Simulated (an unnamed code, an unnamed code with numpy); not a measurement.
# AlN: Seebeck coefficient, 300 K against p-type doping, fitted and tested on a withheld row

The database entry behind the starting cell differs from later determinations by our own check (inner coordinate u about 0.002 short), so it need not match the best structure at ambient conditions.

System: AlN, 2 Al and 2 N in the cell, space group P6_3mc. Cell as run: a = 3.113, b = 3.113, c = 4.981 Å, angles 90.0, 90.0, 120.0°, 4 atoms. From the study “Band extrema and thermoelectric coefficients of AlN”.

Method: DFT LDA, scalar-relativistic, plane waves, PAW (unnamed code). Settings shared by all rows: cutoff 420 eV, Gaussian occupations. Semilocal functionals usually give gaps that are too small, and light masses that are too light along with them. The cell is held at the given size, where this functional leaves a pressure of -4.7 GPa; gaps, masses and elastic constants belong to that cell.

Boltzmann transport in rigid bands with a constant relaxation time, without phonon drag. Mean of the diagonal.

Results; the value marked ? is withheld:

| p-type doping (cm⁻³) | Seebeck coefficient, 300 K (μV/K) |
| --- | --- |
| 1.000e17 | ? |
| 1.000e18 | 573.5 |
| 3.000e18 | 479.1 |
| 1.000e19 | 376.2 |
| 3.000e19 | 283.9 |
| 1.000e20 | 187.8 |
| 3.000e20 | 114.7 |
| 1.000e21 | 75.1 |

Q: Fit the rows given and predict the Seebeck coefficient, 300 K at p-type doping = 1.000e17 cm⁻³.

**Law.** For a non-degenerate semiconductor the Seebeck coefficient moves by (k/e) ln 10 = 198 μV/K for each decade of carriers, a straight line in log10 n. Only rows with |S| over 200 μV/K (a picked bound, near the onset of degeneracy) and past any maximum of |S| are used. In symbols, S = c0 + c1 log10 n, with Seebeck coefficient, 300 K in μV/K.

**Fit.** Least squares on 4 rows: the means are 18.7385 for log10 n and 428.175 for the value; the sums about the means are Sxx = 1.22753 and Sxy = -240.778. So c1 = Sxy/Sxx = -196.148 and c0 = 428.175 − c1 × 18.7385 = 4103.7.

| p-type doping (cm⁻³) | log10 n | computed | fit | computed − fit |
| --- | --- | --- | --- | --- |
| 1.000e18 | 18 | 573.5 | 573.04 | 0.46 |
| 3.000e18 | 18.477 | 479.1 | 479.47 | -0.37 |
| 1.000e19 | 19 | 376.2 | 376.89 | -0.69 |
| 3.000e19 | 19.477 | 283.9 | 283.33 | 0.57 |

The slope is -196 μV/K a decade, 99 % of the non-degenerate 198.

**Prediction.** At p-type doping = 1.000e17 cm⁻³, log10 n = 17, so the law predicts 769.18 μV/K. The computed value is 771.8 μV/K, 2.62 above the prediction (0.3 % of it). The row lies beyond the fitted rows, so this is an extrapolation. The miss is 4.9 times the rms residual of the fit, 0.54.

Wall times in the study that this comes from, which may hold more runs than are used here (unnamed code, LDA, AlN, 4 atoms, cutoff 420 eV), all on 8 threads of Arm Neoverse V2, shared host:

| run | k-mesh | dense mesh | runs | wall time |
| --- | --- | --- | --- | --- |
| SCF | 6×6×4 | – | 1 | 0.33 s |
| relaxation of atoms | 9×9×6 | – | 1 | 2.1 s |
| SCF, dense-mesh levels and bands, from a saved state | 9×9×6 | 18×18×10 | 1 | 2.1 s |
| SCF and states at listed k-points, from a saved state | 9×9×6 | – | 3 | 0.77 to 1.9 s each |

Each time is that of one step. Some steps read the files of earlier runs, which need not all be listed here.

[Hosts, paths, dates, database ids (printed as entryN), source tags and the programs' standing remarks are cut or masked in the printed files.]
